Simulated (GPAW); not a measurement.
# GaP: convergence and level of theory in optics, part 2 of 2

Settings are changed, step by step, from a base run on GaP.

GPAW 26.7.0; DFT, LDA, plane-wave PAW (GPAW data sets), scalar-relativistic, RPA, optical limit.

So far, electronic dielectric constant ε∞, mean over x, y and z (by symmetry where fewer were run): step 4 (dielectric function, RPA) 10.2. Also gap on the k-mesh (eV): step 2 (ground state) 1.46; step 3 (bands for the response) 1.46.

## (7) Another setting tried

In this try the input is made faulty on purpose, to show what that does.

Contents of df.py:

```python
from gpaw.response.df import DielectricFunction

df = DielectricFunction('full.gpw', frequencies={'type': 'nonlinear', 'domega0': 0.03, 'omega2': 8},
                        ecut=1,
                        eta=0.1,
                        nbands=26,
                        txt='df.txt')
for direction in ['x']:
    df.get_dielectric_function(xc='RPA', direction=direction, filename=f'df_{direction}.csv')
```

Started as:

```console
> OMP_NUM_THREADS=1 python df.py
```

The log of the run:

```text
Using integrator: PointIntegrator
NonLinearFrequencyDescriptor(from 0.000 to 44.848 eV, 451 points)
Nonperiodic BCs:  [False False False]
Using integrator: PointIntegrator
NonLinearFrequencyDescriptor(from 0.000 to 44.848 eV, 451 points)
Nonperiodic BCs:  [False False False]

Calculating chi0 body with:
    Ground state adapter containing:
    Number of spins: 1
    Number of kpoints: 4096
    Number of irreducible kpoints: 145
    Number of completely occupied states: 4
    Number of partially occupied states: 4

    Linear response parametrization:
    q_c: [0.0, 0.0, 0.0]
    Number of frequency points: 451
    Planewave cutoff: 1.0
    Number of bands: 26
    Number of planewaves: 1
    Broadening (eta): 0.1

Integrating chi0 body.

Symmetries of q_c:
    Direct symmetries (Uq -> q): 24
    Indirect symmetries (TUq -> q): 24
In total 48 allowed symmetries.

145 groups of equivalent kpoints. 96.4599609375% reduction.

Integral kind: spectral function

Calculating chi0 optical extensions with:
    Ground state adapter containing:
    Number of spins: 1
    Number of kpoints: 4096
    Number of irreducible kpoints: 145
    Number of completely occupied states: 4
    Number of partially occupied states: 4

    Linear response parametrization:
    Number of frequency points: 451
    Planewave cutoff: 1.0
    Number of bands: 26
    Number of planewaves: 1
    Broadening (eta): 0.1
Integrating chi0 head and wings.

Symmetries of q_c:
    Direct symmetries (Uq -> q): 24
    Indirect symmetries (TUq -> q): 24
In total 48 allowed symmetries.

145 groups of equivalent kpoints. 96.4599609375% reduction.

Integral kind: spectral function wings
```

Run time: 6.7 s. Hardware: 1 thread of Arm Neoverse V1, shared host; peak memory 0.2 GiB.

The run finished. A setting was moved off its sound value on purpose, so it serves as a test and not as the result.

The fault put into the input: a local-field cutoff so low that hardly any G vector is left.

The cure is to go back to the base run's input.

ε∞ goes from 10.2 to 11.2, the main peak goes from 4.38 to 4.35 eV and the centre of weight of the strongest loss peak goes from 17.1 to 17.4 eV, at about the same cost with the bands' step included (this step alone took 6.7 s, against 6.8 s).

The Im ε has structure finer than the step of the table below, so its rows give means over 1 eV, whole bins alone (the curve runs from 0 to 19.9 eV). Peaks (eV: height): sound run 4.4: 28.6, 4.8: 22.8, 5.8: 11.4; this run 4.3: 34.0, 4.7: 25.3, 5.8: 13.8.

The runs together. The Im ε by photon energy; means over each step:

```
photon energy (eV)  sound run  this run
                 1      0.176     0.190
                 2       1.63      1.69
                 3       10.0      10.6
                 4       17.0      20.5
                 5       13.9      15.3
                 6       8.79      9.88
                 7       4.35      4.52
                 8       2.56      2.66
                 9       2.14      2.12
                10       1.57      1.44
                11       1.09     0.913
                12      0.781     0.643
                13      0.571     0.467
                14      0.462     0.354
                15      0.371     0.266
                16      0.303     0.221
                17      0.296     0.167
                18      0.263     0.125
                19      0.195    0.0827
```

## (8) Tetrahedron sum

Another way to do the sum over the zone.

Changes to df.py since step 7:

```diff
@@ -3,5 +3,6 @@
 df = DielectricFunction('full.gpw', frequencies={'type': 'nonlinear', 'domega0': 0.03, 'omega2': 8},
-                        ecut=1,
+                        ecut=50,
                         eta=0.1,
                         nbands=26,
+                        integrationmode='tetrahedron integration',
                         txt='df.txt')
```

Started as:

```console
> OMP_NUM_THREADS=1 python df.py
```

The log of the run:

```text
Using integrator: TetrahedronIntegrator
NonLinearFrequencyDescriptor(from 0.000 to 44.848 eV, 451 points)
Nonperiodic BCs:  [False False False]
Using integrator: TetrahedronIntegrator
NonLinearFrequencyDescriptor(from 0.000 to 44.848 eV, 451 points)
Nonperiodic BCs:  [False False False]

Calculating chi0 body with:
    Ground state adapter containing:
    Number of spins: 1
    Number of kpoints: 4096
    Number of irreducible kpoints: 145
    Number of completely occupied states: 4
    Number of partially occupied states: 4

    Linear response parametrization:
[...]
Calculating chi0 optical extensions with:
    Ground state adapter containing:
    Number of spins: 1
    Number of kpoints: 4096
    Number of irreducible kpoints: 145
    Number of completely occupied states: 4
    Number of partially occupied states: 4

    Linear response parametrization:
    Number of frequency points: 451
    Planewave cutoff: 50.0
    Number of bands: 26
    Number of planewaves: 27
    Broadening (eta): 0.1
Integrating chi0 head and wings.

Symmetries of q_c:
    Direct symmetries (Uq -> q): 24
    Indirect symmetries (TUq -> q): 24
In total 48 allowed symmetries.

145 groups of equivalent kpoints. 96.4599609375% reduction.
```

Wall time 11 s (1 thread); peak memory 0.23 GiB.

Read-outs, printed or worked out from the files:

* electronic dielectric constant ε∞, mean over x, y and z (by symmetry where fewer were run): 10.12
* main peak of Im epsilon, first axis: 4.470 eV
* centre of weight of the strongest loss peak in the window: 17.28 eV

The tetrahedron sum gives smoother curves; where it departs from the point sum, at least one of the two isn't converged on this mesh.

The Im ε has structure finer than the step of the table below, so its rows give means over 0.5 eV, whole bins alone (the curve runs from 0 to 19.9 eV). Peaks (eV: height): base run 4.38: 28.6, 4.79: 22.8, 5.82: 11.4; tetrahedron sum 4.47: 24.7.

The runs together. Im ε against photon energy; means over each step:

```
photon energy (eV)  base run  tetrahedron sum
               0.5    0.0655           0.0596
               1.0     0.158            0.139
               1.5     0.494            0.300
               2.0      1.43             1.11
               2.5      5.20             3.51
               3.0      10.4             10.8
               3.5      12.3             12.1
               4.0      14.7             15.6
               4.5      22.5             22.4
               5.0      14.1             13.9
               5.5      8.72             10.3
               6.0      9.69             8.81
               6.5      5.55             6.28
               7.0      4.34             4.70
               7.5      3.71             3.49
               8.0      2.26             2.63
               8.5      2.40             2.34
               9.0      2.18             2.19
               9.5      1.67             1.76
              10.0      1.65             1.60
              10.5      1.31             1.35
              11.0      1.12             1.15
              11.5     0.917            0.962
              12.0     0.773            0.769
              12.5     0.658            0.668
              13.0     0.582            0.575
              13.5     0.495            0.505
              14.0     0.464            0.478
              14.5     0.405            0.420
              15.0     0.373            0.378
              15.5     0.326            0.322
              16.0     0.302            0.297
              16.5     0.311            0.306
              17.0     0.287            0.309
              17.5     0.294            0.283
              18.0     0.260            0.279
              18.5     0.239            0.244
              19.0     0.188            0.178
              19.5     0.155            0.158
```

ε∞ goes from 10.2 to 10.1, the main peak goes from 4.38 to 4.47 eV and the centre of weight of the strongest loss peak goes from 17.1 to 17.3 eV, at about the same cost with the bands' step included (this step alone took 11 s, against 6.8 s).

## (9) Broadening, 0.02 eV

Only the lines' width or shape changes, not the transitions.

Changes to df.py since step 8:

```diff
@@ -4,5 +4,4 @@
                         ecut=50,
-                        eta=0.1,
+                        eta=0.02,
                         nbands=26,
-                        integrationmode='tetrahedron integration',
                         txt='df.txt')
```

Started as:

```console
> OMP_NUM_THREADS=1 python df.py
```

The log of the run:

```text
Using integrator: PointIntegrator
NonLinearFrequencyDescriptor(from 0.000 to 44.848 eV, 451 points)
Nonperiodic BCs:  [False False False]
Using integrator: PointIntegrator
NonLinearFrequencyDescriptor(from 0.000 to 44.848 eV, 451 points)
Nonperiodic BCs:  [False False False]

Calculating chi0 body with:
    Ground state adapter containing:
    Number of spins: 1
    Number of kpoints: 4096
    Number of irreducible kpoints: 145
    Number of completely occupied states: 4
    Number of partially occupied states: 4

    Linear response parametrization:
    q_c: [0.0, 0.0, 0.0]
[...]
Calculating chi0 optical extensions with:
    Ground state adapter containing:
    Number of spins: 1
    Number of kpoints: 4096
    Number of irreducible kpoints: 145
    Number of completely occupied states: 4
    Number of partially occupied states: 4

    Linear response parametrization:
    Number of frequency points: 451
    Planewave cutoff: 50.0
    Number of bands: 26
    Number of planewaves: 27
    Broadening (eta): 0.02
Integrating chi0 head and wings.

Symmetries of q_c:
    Direct symmetries (Uq -> q): 24
    Indirect symmetries (TUq -> q): 24
In total 48 allowed symmetries.

145 groups of equivalent kpoints. 96.4599609375% reduction.

Integral kind: spectral function wings
```

Wall time 7 s (1 thread); peak memory 0.22 GiB.

Numbers from this step:

| Property | Result |
| --- | --- |
| electronic dielectric constant ε∞, mean over x, y and z (by symmetry where fewer were run) | 10.25 |

The sum runs over mesh points 0.12 Å⁻¹ apart with no interpolation, so peaks are partly noise of the mesh and static values carry its error.

The Im ε has structure finer than the step of the table below, so its rows give means over 1 eV, whole bins alone (the curve runs from 0 to 19.9 eV). Peaks (eV: height): base run 4.4: 28.6, 4.8: 22.8, 5.8: 11.4; broadening, 0.02 eV 2.7: 18.2, 3.3: 15.9, 4.4: 46.9, 4.8: 39.8, 5.8: 14.9.

The runs together. The Im ε by photon energy; means over each step:

```
photon energy (eV)  base run  broadening, 0.02 eV
                 1     0.176               0.0357
                 2      1.63                 1.16
                 3      10.0                 10.4
                 4      17.0                 18.5
                 5      13.9                 13.5
                 6      8.79                 9.16
                 7      4.35                 4.19
                 8      2.56                 2.40
                 9      2.14                 2.14
                10      1.57                 1.54
                11      1.09                 1.04
                12     0.781                0.754
                13     0.571                0.547
                14     0.462                0.449
                15     0.371                0.357
                16     0.303                0.287
                17     0.296                0.291
                18     0.263                0.258
                19     0.195                0.190
```

ε∞ stays at 10.2, at about the same cost with the bands' step included (this step alone took 7 s, against 6.8 s).

## (10) Runs side by side

Missteps, static runs and runs along another axis are left out of this table.

Times include the step that made the bands; memory is that of the last step alone.

Times are for 1 thread of Arm Neoverse V1, shared host. Results by setting:

```
no.                                                 run  electronic dielectric constant ε∞, mean over x, y and z (by symmetry where fewer were run)  time  memory (GiB)
  1                            dielectric function, RPA                                                                                       10.24  60 s          0.22
  2  long-range kernel, α = 0.5 with scissors of 1.5 eV                                                                                       10.50  60 s          0.22
  3                           local-field cutoff, 15 eV                                                                                       11.20  60 s           0.2
  4                                     tetrahedron sum                                                                                       10.12  64 s          0.23
  5               broadening, 0.02 eV (k not converged)                                                                                       10.25  60 s          0.22
```

## (11) Summary of results

```
electronic dielectric constant ε∞, mean over x, y and z (by symmetry where fewer were run) (RPA) : 10.2
main peak of Im epsilon, first axis                                                              : 4.38 eV
centre of weight of the strongest loss peak in the window, first axis                            : 17.1 eV
```

What this shows: ε∞, missteps apart, moves most in “local-field cutoff, 15 eV” (+9 %), “long-range kernel, α = 0.5 with scissors of 1.5 eV” (+3 %) and “tetrahedron sum” (-1 %). It changes by under 1 % in “broadening, 0.02 eV”. On the mesh the gap is 1.46 eV and the least direct gap 1.69 eV, so on this mesh the band edges lie at different points. Across the runs of step 10 the electronic dielectric constant ε∞, mean over x, y and z (by symmetry where fewer were run) runs from 10.1 (tetrahedron sum) to 11.2 (local-field cutoff, 15 eV). In the base spectrum excitons and phonon-assisted transitions are missing; LDA gaps are as a rule too small, which pulls the onset down and ε∞ up. Long-range and bootstrap kernels model the attraction of electron and hole only roughly. The sum runs over mesh points, so small or evenly spaced maxima can still be ripples of the mesh.

[Machine, clock and banner lines and Python warnings are left out of the logs.]

[Logs are printed without paths, hosts, clocks, repeated set-up lines and the standing remarks that a program may print on its own settings, such as how far it seeks lower states.]

[Hosts, paths, dates, database ids (printed as entryN), source tags and the programs' standing remarks are cut or masked in the printed files.]
